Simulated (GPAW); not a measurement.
Consider CsHF2 (I4/mcm).

```cif
data_structure
_symmetry_space_group_name_H-M 'P 1'
_symmetry_Int_Tables_number 1
_cell_length_a 5.8142
_cell_length_b 5.8142
_cell_length_c 5.8142
_cell_angle_alpha 116.574
_cell_angle_beta 116.574
_cell_angle_gamma 96.043
_cell_volume 145.30
loop_
_atom_site_label
_atom_site_type_symbol
_atom_site_fract_x
_atom_site_fract_y
_atom_site_fract_z
_atom_site_occupancy
Cs1 Cs 0.25000 0.25000 0.00000 1
Cs2 Cs 0.75000 0.75000 0.00000 1
F3 F 0.13199 0.36801 0.50000 1
F4 F 0.63199 0.13199 0.76397 1
F5 F 0.86801 0.63199 0.50000 1
F6 F 0.36801 0.86801 0.23603 1
H7 H 0.00000 0.50000 0.50000 1
H8 H 0.50000 0.00000 0.50000 1
```

Absorber: atom 3, with 1 H at 1.14 Å and 4 Cs at 3.08 Å (5-fold, site symmetry m2m). Method: GPAW, LDA, full core hole (charged cell), 8-atom cell with 5.8 Å between holes, 5×5×5 k points, dipole transitions, Gaussian full width 0.9 eV up to 4 eV, rising linearly to 3.5 eV at 25 eV.

Q: Where do the maxima of the F K edge fall?

Main maxima up to 24 eV above the zero (height): 2.6 eV (1.61), 3.8 eV (1.52), 6.7 eV (2.62) and 11.1 eV (0.94). A K edge sees empty p states on the absorber. The total-energy difference plus the lowest empty eigenvalue puts the zero at 690.39 eV. One term is added: -9.89 eV, since the hole is spin-paired here and a spin-polarised one costs that much less in the free atom (computed apart). The photon energy is then 680.50 eV. The functional and the charged cell's background leave an error in such absolute values: in the free atom LDA prices this hole 4.7 eV below PBE (computed apart), and PBE is itself good to a few eV.

The F K spectrum (energy from the lowest empty level; intensity scaled to a mean of 1 over the first 20 eV; polarised curves are means over the symmetry-equivalent atoms):

```csv
E (eV),isotropic,ε ⊥ c,ε ∥ c
-2.0,0.00,0.00,0.00
-1.5,0.00,0.00,0.00
-1.0,0.00,0.00,0.00
-0.5,0.00,0.00,0.00
0.0,0.01,0.01,0.01
0.5,0.05,0.05,0.04
1.0,0.17,0.19,0.15
1.5,0.50,0.51,0.48
2.0,1.10,1.04,1.24
2.5,1.60,1.55,1.70
3.0,1.52,1.53,1.49
3.5,1.48,1.64,1.16
4.0,1.48,1.67,1.10
4.5,1.13,1.20,0.98
5.0,0.96,0.98,0.91
5.5,1.20,1.28,1.04
6.0,1.90,2.40,0.90
6.5,2.56,3.54,0.62
7.0,2.43,3.39,0.50
7.5,1.79,2.40,0.58
8.0,1.27,1.52,0.77
8.5,1.01,1.07,0.87
9.0,0.89,0.90,0.87
9.5,0.83,0.81,0.87
10.0,0.83,0.76,0.97
10.5,0.89,0.76,1.14
11.0,0.94,0.78,1.26
11.5,0.92,0.76,1.23
12.0,0.84,0.70,1.12
12.5,0.78,0.64,1.07
13.0,0.76,0.59,1.09
13.5,0.76,0.59,1.11
14.0,0.76,0.61,1.06
14.5,0.76,0.66,0.97
15.0,0.77,0.70,0.89
15.5,0.77,0.75,0.82
16.0,0.76,0.77,0.75
16.5,0.75,0.77,0.70
17.0,0.72,0.75,0.68
17.5,0.70,0.72,0.67
18.0,0.69,0.70,0.67
18.5,0.70,0.71,0.67
19.0,0.73,0.75,0.69
19.5,0.77,0.80,0.71
20.0,0.81,0.85,0.74
20.5,0.85,0.89,0.76
21.0,0.86,0.90,0.78
21.5,0.86,0.90,0.80
22.0,0.86,0.88,0.82
22.5,0.87,0.87,0.86
23.0,0.88,0.87,0.91
23.5,0.90,0.87,0.97
24.0,0.92,0.87,1.02
24.5,0.92,0.85,1.05
25.0,0.91,0.83,1.06
25.5,0.89,0.81,1.06
26.0,0.88,0.78,1.06
26.5,0.87,0.77,1.06
27.0,0.86,0.76,1.08
27.5,0.87,0.75,1.10
28.0,0.87,0.75,1.11
28.5,0.87,0.75,1.11
29.0,0.86,0.75,1.10
29.5,0.86,0.75,1.08
30.0,0.84,0.74,1.04
30.5,0.83,0.74,1.01
31.0,0.82,0.74,0.97
31.5,0.80,0.73,0.94
32.0,0.78,0.72,0.90
```

The holes are only 5.8 Å apart, so the shape is probably not converged with cell size; no larger cell was run here. The mesh is coarse (0.29 Å⁻¹ between points), so small maxima may be mesh ripples. Lifetime broadening is put in by hand, and intensities beyond about 20 eV depend on it and on the partial waves. The structure is a computed Materials Project entry and may be a hypothetical form.

Run times and hardware (GPAW, LDA, CsHF2, 8 atoms, cutoff 500 eV), all on 4 MPI ranks of Intel Xeon Platinum 8488C (Sapphire Rapids), shared host:

| run | k-mesh | spectrum's k-mesh | empty bands | core hole | wall time |
| --- | --- | --- | --- | --- | --- |
| SCF | 6×6×6 | – | – | – | 28 s |
| core-level spectrum | 4×4×4 | 5×5×5 | 89 | FCH | 50 s |

[Banner, clock and machine lines of the logs are left out without a mark of their own.]

[Logs are printed without paths, hosts, clocks, repeated set-up lines and the standing remarks that a program may print on its own settings, such as how far it seeks lower states.]

[Hosts, paths, dates, database ids (printed as entryN), source tags and the programs' standing remarks are cut or masked in the printed files.]

[Lists of maxima count a maximum above −3 eV only where it reaches 4 % of the highest in the window and stands out from its surroundings by 2 % of it (1.5 % where it reaches 55 %); shoulders and weaker maxima are passed over, and of the rest the first, up to two pre-edge ones and the few strongest are named.]
